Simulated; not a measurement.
**Angle-resolved view of the (111) face of CsCl-type YCu (slab Y6Cu5)**

How far below the vacuum do the levels of the (111) face of CsCl-type YCu (slab Y6Cu5) lie, and where along the normal do they sit?

Program: an electronic-structure code. Level of theory: DFT, LDA, plane-wave PAW, default files, scalar-relativistic. Results are calculated unless marked as measured.

Most raw output is cut from this account.

### 1. The starting structure

The cell holds 11 atoms: 6 Y and 5 Cu. Cell: a = 4.891 Å, b = 4.891 Å, c = 25.983 Å, α = 90.0°, β = 90.0°, γ = 60.0°. It derives from YCu. How the cell was made: not stoichiometric; both faces alike. Regions: L1, 1 atom (1 Y); L2, 1 atom (1 Cu); L3, 1 atom (1 Y); mid, 3 atoms (2 Y and 1 Cu); rest, 5 atoms (3 Cu and 2 Y). Vacuum lies along c.

### 2. Layer-resolved bands, DOS and potential

This is the main run. States are solved along the surface zone's path and weighed by where they lie along the normal, since photoemission sees the top layers.

Input file input.yaml:

```yaml
crystal:
  lattice:
    - [4.8905136848, 0.0, 0.0]
    - [2.4452568424, 4.2353090886, 0.0]
    - [0.0, 0.0, 25.9827192565]
  atoms:
    - { symbol: "Y", position: [1.0, 0.0, 0.6825896944] }
    - { symbol: Cu, position: [0.3333333333, 0.3333333333, 0.6459232454] }
    - { symbol: "Y", position: [0.6666666667, 0.6666666667, 0.609973711] }
    - { symbol: Cu, position: [1.0, 0.0, 0.57684122] }
    - { symbol: "Y", position: [0.3333333333, 0.3333333333, 0.53842061] }
    - { symbol: Cu, position: [0.6666666667, 0.6666666667, 0.5] }
    - { symbol: "Y", position: [1.0, 0.0, 0.46157939] }
    - { symbol: Cu, position: [0.3333333333, 0.3333333333, 0.4228757765] }
    - { symbol: "Y", position: [0.6666666667, 0.6666666667, 0.3899212787] }
    - { symbol: Cu, position: [1.0, 0.0, 0.3540342007] }
    - { symbol: "Y", position: [0.3333333333, 0.3333333333, 0.3171796631] }
kpoints:
  mp_grid: { grid: [12, 12, 1] }
scf:
  occupations: { method: fermi_dirac, width: 0.05 }
  n_extra_bands: 15
hamiltonian:
  xc: lda
  pseudopotentials: { kind: paw }
output:
  forces: true
  write_potential: true
  volumetric_format: []
  dos:
    projected: true
    de: 0.05
    e_range: [-30, 12]
    method: { smearing: { sigma: 0.15, scheme: gaussian } }
  eigenstates:
    kpoints:
      - [-0.33333333, 0.33333333, 0.0]
      - [-0.375, 0.3125, 0.0]
      - [-0.41666667, 0.29166667, 0.0]
      - [-0.45833333, 0.27083333, 0.0]
      - [0.5, 0.25, 0.0]
      - [0.45833333, 0.22916667, 0.0]
      # [... 30 more points ...]
      - [-0.375, 0.25, 0.0]
      - [-0.35416667, 0.29166667, 0.0]
    e_range: [-8.0, 4.0]
    unfold:
      supercell_matrix: [[1, 0, 0], [0, 1, 0], [0, 0, 1]]
      layers:
        axis: 3
        edges: [0.163231, 0.406398, 0.410702, 0.589067, 0.593407, 0.836538]
```

The run is started by

```
$ dft run input.yaml --threads 8 --pin off --max-ram 20480MiB --backend cpu --events-out ev --progress --plain --runs-dir out
```

Elapsed: 45 s, on 8 threads of AMD EPYC 7B13 (Zen 3), shared host; peak memory 3.3 GiB.

Numbers from this step:

| Item | Value |
| --- | --- |
| free energy | -55250.9912 eV |
| energy at zero smearing | -55250.9590 eV |
| smearing term TS | 0.06445 eV |
| Fermi energy | 3.779 eV |
| symmetry operations | 6 |
| zero of energy | Fermi level |
| share of occupied states in no projected shell | 0.0105 of the occupied states in the window |
| DOS at the Fermi level | 8.250 states/eV/cell |
| work function, upper face | 2.752 eV |
| work function, lower face | 2.752 eV |

A(k,E), total over k along the path and E. Zero: Fermi level.

Ten even steps from '_' (0.0 eV⁻¹) to '@' (33.8 eV⁻¹), each cell a mean:
```
......::..::::....______________......::..::::::::::::......
::::::::....____________________________....::::::::::::::::
::::::::..::::....______________......................::::::
::::......::::::----==========----::::::::::::::::::::::::::
____........______................____....::::::::::..______
..______..........______________........::....__....____....
__..............................__....______________..______
..________..............____........____________________....
__....________________......________________________________
__________________________________________..____......______
::::::::::............................::::::::::::::::::::--
##%%%%%%%%%%%%%%%%%%@@@@@@@@@@%%%%%%%%%%%%%%%%%%%%%%%%%%####
++++++++++++******++++======++++++****++++++==============++
::::::............________________..........::::::::::::::::
____________________________________________........________
____________________________________________________________
____________________________________________________________
____________________________________________________________
____________________________________________________________
____________________________________________________________
____________________________________________________________
____________________________________________________________
```
Columns: k along the path (Å⁻¹) from 0 to 2.03; rows upwards: E (eV) from -7.7 to 1.92.

A(k,E), top over k along the path and E. Zero: Fermi level.

Values in eV⁻¹, 12 rows by 16 columns, each cell a mean:
```
1.6 2.1 2.0 1.5 0.9 0.3 0.2 0.2 0.6 1.2 1.6 2.4 2.8 2.6 2.1 1.7
2.6 2.5 2.5 2.5 2.4 2.2 2.1 2.1 2.3 2.3 2.3 1.7 1.2 1.5 2.1 2.5
1.4 1.3 1.2 1.2 1.4 1.6 1.8 1.7 1.5 1.4 1.7 2.3 2.8 2.4 1.8 1.4
0.8 1.0 1.3 1.3 1.2 0.9 0.9 0.9 1.0 1.3 1.1 0.6 0.4 0.7 0.9 0.8
0.9 0.7 0.6 0.7 0.8 1.1 1.2 1.2 1.0 0.7 0.5 0.2 0.2 0.2 0.4 0.9
1.3 1.1 1.1 1.0 1.0 0.9 0.8 0.8 1.0 1.0 1.2 1.4 1.4 1.5 1.4 1.3
5.5 5.7 5.8 6.0 5.9 5.9 6.0 6.0 5.9 5.9 5.7 5.7 5.5 5.5 5.5 5.4
1.4 1.3 1.1 0.8 0.8 0.8 0.8 0.8 0.8 0.7 0.8 1.3 1.6 1.7 1.5 1.4
0.1 0.2 0.4 0.5 0.4 0.1 0.1 0.1 0.2 0.4 0.5 0.3 0.1 0.1 0.1 0.1
0.0 0.0 0.0 0.2 0.3 0.4 0.4 0.4 0.3 0.2 0.1 0.0 0.0 0.0 0.0 0.0
0.0 0.0 0.0 0.0 0.0 0.2 0.2 0.2 0.1 0.0 0.0 0.0 0.0 0.0 0.0 0.0
0.0 0.0 0.0 0.0 0.0 0.0 0.0 0.0 0.0 0.0 0.0 0.0 0.0 0.0 0.0 0.0
```
Columns: k along the path (Å⁻¹) from 0 to 2.03; rows upwards: E (eV) from -7.7 to 1.92.

A(k,E), middle over k along the path and E. Zero: Fermi level.

Ten even steps from '0' (0.0 eV⁻¹) to '9' (17.1 eV⁻¹), each cell a mean:
```
001111110000000001111111111100
221110000000000000000001111222
221111000000000000000000001122
000111122222222222222222221100
000000000011111100000111110000
000001110000000001111100000000
001111110000000001100000001000
100000001110001110000000000011
000000000000110000000000000000
000000100000000000001111111000
332221111111111111121221122233
778888888899999888888888888877
555556666655555666666554445445
222111110000000001111122222222
000000000000000000000011111000
000000000000000000000000000000
000000000000000000000000000000
000000000000000000000000000000
000000000000000000000000000000
000000000000000000000000000000
000000000000000000000000000000
000000000000000000000000000000
```
Columns: k along the path (Å⁻¹) from 0 to 2.03; rows upwards: E (eV) from -7.7 to 1.92.

Peaks of A(k,E) at the labelled points: for each region the eleven nearest the zero at most, each over 6 % of that point's highest, and the highest may be left out; weight and spread sum the levels within three half widths or 0.3 eV, so near peaks share levels. Peaks of the spectral function, the first 40 of 90 rows:

| point | weight on | E (eV) | A (1/eV) | weight near the peak | rms spread of levels (eV) |
| --- | --- | --- | --- | --- | --- |
| K | total | -1.78 | 6.835 | 1 | 0 |
| K | total | -1.42 | 13.12 | 2 | 0.001 |
| K | total | -1.04 | 6.699 | 1 | 0 |
| K | total | -0.44 | 13.05 | 2 | 0.001 |
| K | total | 0.26 | 9.065 | 4 | 0.079 |
| K | total | 0.34 | 10.82 | 4 | 0.079 |
| K | total | 0.42 | 14.71 | 4 | 0.079 |
| K | total | 0.88 | 19.47 | 5 | 0.115 |
| K | total | 1.12 | 14.89 | 6 | 0.144 |
| K | total | 1.22 | 9.531 | 5 | 0.14 |
| K | total | 1.42 | 13.86 | 3 | 0.09 |
| K | top | -1.78 | 1.86 | 0.275 | 0 |
| K | top | -1.42 | 3.153 | 0.478 | 0.001 |
| K | top | -1.04 | 2.002 | 0.302 | 0 |
| K | top | -0.44 | 3.897 | 0.596 | 0.001 |
| K | top | 0.26 | 3.876 | 1.702 | 0.078 |
| K | top | 0.34 | 4.757 | 1.702 | 0.078 |
| K | top | 0.42 | 5.982 | 1.702 | 0.078 |
| K | top | 0.88 | 5.159 | 1.398 | 0.118 |
| K | top | 1.12 | 4.296 | 1.496 | 0.13 |
| K | top | 1.42 | 3.582 | 0.618 | 0.069 |
| K | top | 1.84 | 2.809 | 1.533 | 0.093 |
| K | middle | -1.78 | 2.963 | 0.428 | 0 |
| K | middle | -1.42 | 6.584 | 1.009 | 0.001 |
| K | middle | -1.04 | 2.54 | 0.373 | 0 |
| K | middle | -0.44 | 4.994 | 0.767 | 0.001 |
| K | middle | 0.42 | 2.612 | 0.554 | 0.08 |
| K | middle | 0.88 | 8.874 | 2.106 | 0.111 |
| K | middle | 1.12 | 5.885 | 2.904 | 0.155 |
| K | middle | 1.24 | 6.249 | 2.417 | 0.129 |
| K | middle | 1.42 | 6.301 | 1.698 | 0.095 |
| K | middle | 1.84 | 1.9 | 0.861 | 0.099 |
| Γ | total | -2.06 | 6.969 | 1 | 0 |
| Γ | total | -1.6 | 16.73 | 3 | 0.022 |
| Γ | total | -0.94 | 12.8 | 2 | 0 |
| Γ | total | 0.08 | 14.74 | 4 | 0.083 |
| Γ | total | 0.2 | 11.66 | 8 | 0.147 |
| Γ | total | 0.26 | 12.05 | 8 | 0.147 |
| Γ | total | 0.42 | 23.64 | 8 | 0.124 |
| Γ | total | 0.56 | 15.44 | 7 | 0.099 |

The DOS has structure finer than the step of the table below, so its rows give means over 1 eV, whole bins alone (the curve runs from -25.5 to 1.68 eV). Peaks (eV: height): total -23.5: 38.4, -22.4: 42.6, -3.2: 78.6, 0.5: 21.0; Cu 3d -3.2: 74.0; Y 4d -3.5: 3.62, 0.5: 17.6; Y 5s -4.1: 1.22, -3.5: 0.884, -1.2: 1.81, -0.6: 1.36; Cu 4s -4.1: 2.62, -2.5: 1.87, -1.1: 0.485.

* holds the states left over by the projection beside any projected weight of its own, shared among the starred shells. DOS against E, zero at the Fermi level; means over each step; 7 of 8 lines; values in states/eV/cell:

| E (eV) | total | Cu 3d | Y 4d | Y 5s | Cu 4s | Y 5p* | Cu 4p* |
| --- | --- | --- | --- | --- | --- | --- | --- |
| -25 | 0 | 0 | 0 | 0 | 0 | 0 | 0 |
| -24 | 5.45 | 0.00676 | 0.0208 | 0.0103 | 0.0255 | 0 | 8.3e-5 |
| -23 | 19.6 | 0.0354 | 0.133 | 0.0632 | 0.126 | 0 | 4.6e-4 |
| -22 | 10.9 | 0.0183 | 0.0591 | 0.0272 | 0.0179 | 0 | 1.8e-4 |
| -21 | 0 | 0 | 0 | 0 | 0 | 0 | 0 |
| -20 | 0 | 0 | 0 | 0 | 0 | 0 | 0 |
| -19 | 0 | 0 | 0 | 0 | 0 | 0 | 0 |
| -18 | 0 | 0 | 0 | 0 | 0 | 0 | 0 |
| -17 | 0 | 0 | 0 | 0 | 0 | 0 | 0 |
| -16 | 0 | 0 | 0 | 0 | 0 | 0 | 0 |
| -15 | 0 | 0 | 0 | 0 | 0 | 0 | 0 |
| -14 | 0 | 0 | 0 | 0 | 0 | 0 | 0 |
| -13 | 0 | 0 | 0 | 0 | 0 | 0 | 0 |
| -12 | 0 | 0 | 0 | 0 | 0 | 0 | 0 |
| -11 | 0 | 0 | 0 | 0 | 0 | 0 | 0 |
| -10 | 0 | 0 | 0 | 0 | 0 | 0 | 0 |
| -9 | 0 | 0 | 0 | 0 | 0 | 0 | 0 |
| -8 | 0 | 0 | 0 | 0 | 0 | 0 | 0 |
| -7 | 0.00526 | 0 | 2.4e-5 | 0.00304 | 0.00214 | 4.8e-5 | 4.9e-6 |
| -6 | 0.660 | 0.00247 | 0.0111 | 0.360 | 0.273 | 0.0124 | 9.6e-4 |
| -5 | 1.84 | 0.0801 | 0.150 | 0.784 | 0.762 | 0.0555 | 0.00431 |
| -4 | 14.0 | 8.87 | 2.33 | 0.873 | 1.75 | 0.150 | 0.0215 |
| -3 | 41.1 | 37.2 | 2.19 | 0.655 | 0.935 | 0.165 | 0.0477 |
| -2 | 4.16 | 1.38 | 1.51 | 0.603 | 0.555 | 0.0697 | 0.0396 |
| -1 | 7.04 | 0.575 | 4.27 | 1.40 | 0.265 | 0.306 | 0.227 |
| 0 | 11.7 | 0.712 | 8.67 | 0.768 | 0.288 | 0.687 | 0.536 |
| 1 | 11.1 | 0.384 | 8.71 | 0.538 | 0.235 | 0.700 | 0.553 |

Simulated valence spectra by photon energy, shown to 13 eV, since a deeper line would dwarf them at some energies; the 100 % can be that line's tail at the edge; this run's widths, added to any smearing of the DOS itself: Gaussian 0.15 eV, Lorentzian 0.1 eV. Table of intensity by binding energy, zero at the Fermi level; values in % of the maximum within 13 eV:

| binding energy (eV) | 21.2 eV | 60 eV | 150 eV | 1486.7 eV | 9251.7 eV |
| --- | --- | --- | --- | --- | --- |
| -1.0 | 0.723 | 0.0900 | 0.0875 | 0.148 | 0.642 |
| -0.5 | 1.77 | 0.141 | 0.134 | 0.275 | 1.28 |
| 0.0 | 33.6 | 1.08 | 0.936 | 3.45 | 17.1 |
| 0.5 | 61.5 | 2.04 | 1.80 | 6.69 | 40.8 |
| 1.0 | 51.3 | 2.01 | 1.81 | 6.12 | 43.1 |
| 1.5 | 31.1 | 1.60 | 1.46 | 4.18 | 31.6 |
| 2.0 | 15.3 | 2.12 | 2.08 | 3.57 | 23.3 |
| 2.5 | 29.5 | 10.1 | 10.2 | 13.3 | 60.0 |
| 3.0 | 63.8 | 66.3 | 66.4 | 67.0 | 80.8 |
| 3.5 | 79.3 | 61.1 | 61.7 | 64.1 | 81.2 |
| 4.0 | 34.5 | 8.97 | 9.05 | 13.2 | 81.7 |
| 4.5 | 8.16 | 1.84 | 1.78 | 3.57 | 45.9 |
| 5.0 | 2.73 | 0.720 | 0.660 | 1.86 | 36.0 |
| 5.5 | 1.26 | 0.405 | 0.360 | 1.21 | 26.7 |
| 6.0 | 0.557 | 0.237 | 0.214 | 0.687 | 15.3 |
| 6.5 | 0.282 | 0.137 | 0.132 | 0.256 | 3.73 |
| 7.0 | 0.190 | 0.0944 | 0.0936 | 0.129 | 0.782 |
| 7.5 | 0.147 | 0.0730 | 0.0723 | 0.100 | 0.533 |
| 8.0 | 0.118 | 0.0585 | 0.0578 | 0.0827 | 0.429 |
| 8.5 | 0.0971 | 0.0480 | 0.0473 | 0.0708 | 0.374 |
| 9.0 | 0.0815 | 0.0402 | 0.0395 | 0.0625 | 0.343 |
| 9.5 | 0.0695 | 0.0343 | 0.0335 | 0.0566 | 0.325 |
| 10.0 | 0.0601 | 0.0297 | 0.0288 | 0.0524 | 0.318 |
| 10.5 | 0.0525 | 0.0261 | 0.0251 | 0.0495 | 0.317 |
| 11.0 | 0.0463 | 0.0232 | 0.0221 | 0.0477 | 0.323 |
| 11.5 | - | 0.0208 | 0.0197 | 0.0468 | 0.334 |
| 12.0 | - | 0.0189 | 0.0176 | 0.0467 | 0.350 |
| 12.5 | - | 0.0174 | 0.0160 | 0.0474 | 0.371 |

Maxima picked by a test of local sharpness, so broad peaks and shoulders can be missing; peaks within 0.45 eV of a curve's cut are left out. Valence peaks, by row:

| photon energy (eV) | binding energy (eV) | height (% of the maximum within 13 eV) | main shell | its share (%) |
| --- | --- | --- | --- | --- |
| 21.2 | 3.25 | 100 | Cu 3d | 64.32 |
| 21.2 | 2.45 | 29.83 | Y 4d | 79.25 |
| 21.2 | 0.3 | 63.1 | Y 4d | 98.01 |
| 60 | 23.5 | 18.2 | Y 4p | 99.46 |
| 60 | 22.5 | 12.77 | Y 4p | 98.69 |
| 60 | 3.2 | 100 | Cu 3d | 99.44 |
| 150 | 23.5 | 6.306 | Y 4p | 98.64 |
| 150 | 22.5 | 5.845 | Y 4p | 97.36 |
| 150 | 3.2 | 100 | Cu 3d | 99.58 |
| 1487 | 23.5 | 158.6 | Y 4p | 99.81 |
| 1487 | 22.5 | 193.8 | Y 4p | 99.73 |
| 1487 | 3.2 | 100 | Cu 3d | 96.55 |
| 1487 | 0.4 | 6.725 | Y 4d | 68.03 |
| 9252 | 23.5 | 1630 | Y 4p | 99.74 |
| 9252 | 22.5 | 2054 | Y 4p | 99.7 |
| 9252 | 5 | 36.16 | Cu 4s | 50.83 |
| 9252 | 4.1 | 84.06 | Cu 4s | 64.37 |
| 9252 | 3.2 | 100 | Cu 3d | 68.68 |
| 9252 | 2.6 | 62.26 | Cu 4s | 58.34 |
| 9252 | 1.15 | 50.03 | Y 5s | 67.67 |
| 9252 | 0.55 | 40.99 | Y 5s | 63.74 |

From the Fermi level. Planar mean, electrostatic potential against z:

| z (Å) | planar mean, electrostatic potential (eV) |
| --- | --- |
| 0.0 | 2.75 |
| 0.5 | 2.75 |
| 1.0 | 2.75 |
| 1.5 | 2.75 |
| 2.0 | 2.75 |
| 2.5 | 2.75 |
| 3.0 | 2.75 |
| 3.5 | 2.75 |
| 4.0 | 2.75 |
| 4.5 | 2.74 |
| 5.0 | 2.72 |
| 5.5 | 2.67 |
| 6.0 | 2.53 |
| 6.5 | 2.17 |
| 7.0 | 1.27 |
| 7.5 | -1.47 |
| 8.0 | -5.59 |
| 8.5 | -7.52 |
| 9.0 | -7.80 |
| 9.5 | -7.86 |
| 10.0 | -7.26 |
| 10.5 | -8.41 |
| 11.0 | -7.76 |
| 11.5 | -7.47 |
| 12.0 | -6.66 |
| 12.5 | -7.23 |
| 13.0 | -6.81 |
| 13.5 | -7.21 |
| 14.0 | -6.68 |
| 14.5 | -7.56 |
| 15.0 | -7.81 |
| 15.5 | -8.32 |
| 16.0 | -7.26 |
| 16.5 | -7.84 |
| 17.0 | -7.89 |
| 17.5 | -7.47 |
| 18.0 | -5.46 |
| 18.5 | -1.27 |
| 19.0 | 1.34 |
| 19.5 | 2.20 |
| 20.0 | 2.54 |
| 20.5 | 2.67 |
| 21.0 | 2.72 |
| 21.5 | 2.74 |
| 22.0 | 2.75 |
| 22.5 | 2.75 |
| 23.0 | 2.75 |
| 23.5 | 2.75 |
| 24.0 | 2.75 |
| 24.5 | 2.75 |
| 25.0 | 2.75 |
| 25.5 | 2.75 |

The intensity has structure finer than the step of the table below, so its rows give means over 1 eV, whole bins alone (the curve runs from -25.5 to 1.38 eV). Peaks (eV: height): Y L-beta2 -0.7: 99.9; Cu L-alpha -3.2: 99.8.

Shapes are the site's partial DOS without matrix elements, which overweights lines from ligand s bands. Table of intensity by emission energy less the core level's binding energy, zero at the Fermi level; means over each step; values in % of the unpolarised maximum:

| emission energy less the core level's binding energy (eV) | Y L-beta2 | Cu L-alpha |
| --- | --- | --- |
| -25 | 0.641 | 0.0339 |
| -24 | 1.41 | 0.0591 |
| -23 | 2.69 | 0.120 |
| -22 | 2.18 | 0.0969 |
| -21 | 0.962 | 0.0516 |
| -20 | 0.628 | 0.0520 |
| -19 | 0.553 | 0.0573 |
| -18 | 0.556 | 0.0646 |
| -17 | 0.594 | 0.0740 |
| -16 | 0.659 | 0.0859 |
| -15 | 0.750 | 0.101 |
| -14 | 0.871 | 0.121 |
| -13 | 1.03 | 0.147 |
| -12 | 1.25 | 0.182 |
| -11 | 1.56 | 0.232 |
| -10 | 2.00 | 0.307 |
| -9 | 2.68 | 0.425 |
| -8 | 3.82 | 0.628 |
| -7 | 6.00 | 1.03 |
| -6 | 11.2 | 2.01 |
| -5 | 26.2 | 6.04 |
| -4 | 57.1 | 40.3 |
| -3 | 68.8 | 77.3 |
| -2 | 72.9 | 15.7 |
| -1 | 95.2 | 4.55 |
| 0 | 72.5 | 2.20 |

Recipe: projected DOS times atomic cross section and asymmetry factor (linear light, 0° from the polarisation), occupied states only, Fermi edge at 300 K, a Lorentzian width of 0.1 eV growing by 0 eV per eV of binding energy, and a resolution of 0.15 eV. Each atom is damped by exp[−depth/(λ cos θ)], θ = 45° from the normal, λ from the universal curve. Curves are cut 10 eV under the photon energy, above any shell that the free atom's threshold puts out of reach, or at the lower edge of the window: 11.2 eV at 21.2 eV, 25.6 eV at 60 eV, 25.6 eV at 150 eV, 25.6 eV at 1486.7 eV and 25.6 eV at 9251.7 eV. A star in tables and legends marks shells that hold the states left over by the projection (1.1 % of the filled ones), a stand-in for orbitals that the files don't project on. Matrix elements of the solid and inelastic losses aren't modelled, nor non-dipole terms, which matter above 3 keV.

Share of each shell in the spectrum's area (%), by photon energy:

| shell | 21.2 eV | 60 eV | 150 eV | 1486.7 eV | 9251.7 eV |
| --- | --- | --- | --- | --- | --- |
| Y 5s | 0.4 | 0.6 | 0.3 | 1.1 | 4.7 |
| Y 4p | 0.0 | 16.6 | 7.4 | 67.2 | 87.3 |
| Y 4d | 74.5 | 2.2 | 1.9 | 4.0 | 0.7 |
| Cu 4s | 0.3 | 0.5 | 0.4 | 1.4 | 4.9 |
| Cu 3d | 24.5 | 80.1 | 90.0 | 26.2 | 2.3 |

Regions along c: top from 15.4 to 21.7 Å, middle from 10.7 to 15.3 Å.

States with weight above 0.08 nearest the zero at Γ of the zone, within the window kept, -6.4 to 2.0 eV (levels that the program groups as degenerate share a row):

| E (eV) | weight, total | weight, top | weight, middle |
| --- | --- | --- | --- |
| -2.06 | 1.00 | 0.37 | 0.24 |
| -1.61 | 2.00 | 0.44 | 1.08 |
| -1.56 | 1.00 | 0.32 | 0.35 |
| -0.93 | 2.00 | 0.69 | 0.56 |
| 0.07 | 2.00 | 0.50 | 0.98 |
| 0.19 | 1.00 | 0.45 | 0.05 |
| 0.27 | 1.00 | 0.47 | 0.06 |
| 0.40 | 2.00 | 0.36 | 1.23 |
| 0.44 | 2.00 | 0.83 | 0.31 |
| 0.57 | 2.00 | 0.63 | 0.70 |

The largest force component on a free atom is 0.052 eV/Å, a little over the usual target of 0.03 eV/Å. At the Fermi level the DOS is 8.25 states/eV a cell, and on the broadened curves Y 4d holds 70 % of the total there.

(Continued in part 2 of 2.)

[Logs are printed without paths, hosts, clocks, repeated set-up lines and the standing remarks that a program may print on its own settings, such as how far it seeks lower states.]

[Hosts, paths, dates, database ids (printed as entryN), source tags and the programs' standing remarks are cut or masked in the printed files.]

[Maps of the electrostatic potential energy from the program leave out the sawtooth potential of an applied field or a dipole correction, so their vacuum need not be flat; work functions include it.]
